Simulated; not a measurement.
In doubt: masses and optical values from hybrid runs of this build are listed as unsure (in some of the runs), which bears on the screening that GW takes from such a start.

Two G0W0 runs on P2Ru (Pnnm).

```
P Ru
1.0
     5.11690    0.00000    0.00000
     0.00000    5.89150    0.00000
     0.00000    0.00000    2.87090
P Ru
4 2
Cartesian
  0.8274 2.1958 0.0000
  4.2895 3.6957 0.0000
  3.3859 0.7500 1.4354
  1.7310 5.1415 1.4354
  0.0000 0.0000 0.0000
  2.5585 2.9457 1.4354
```

The cell and positions come from the Crystallography Open Database and are kept as given unless a step says otherwise.

The first (start LDA, 2×2×4 mesh, 258 empty bands, screening to 120 eV, PAW set soft_1 files; 1 × NVIDIA GB200 (shared by 2 runs) with 24 threads of Arm Neoverse V2, shared host) gave, on its mesh: starting gap 0.43 eV, G0W0 gap 0.89 eV, RPA ε∞ (mean) 25.49, 2.5 s.

The second gave: starting gap 1.14 eV, G0W0 gap 1.19 eV, RPA ε∞ (mean) 13.47, 30 s.

Q: What was changed in the input? Choose among start, files, mesh, bands and cutoff, frequency model or another key.

Changed: start from LDA to HSE06 and mesh from 2×2×4 to 4×4×6. A jump of this size in the start, with ε∞ moving the other way, marks another functional. Other changes could give like numbers; this is the one that was made.

Limits: not at the basis limit; mesh may overstate the screening; no spin polarisation; d states lean on the start; no spin-orbit coupling; coarse k mesh.

[Paths, hosts, dates, memory and timing lines, banners, echoed tables and standing remarks are left out of the program output.]

[Logs are printed without paths, hosts, clocks, repeated set-up lines and the standing remarks that a program may print on its own settings, such as how far it seeks lower states.]

[Runs of the session that timed out or met a known fault of the program may be left out.]

[Cells called generated may have been cut or substituted from an entry of the Crystallography Open Database or the Materials Project.]

[Hosts, paths, dates, database ids (printed as entryN), source tags and the programs' standing remarks are cut or masked in the printed files.]
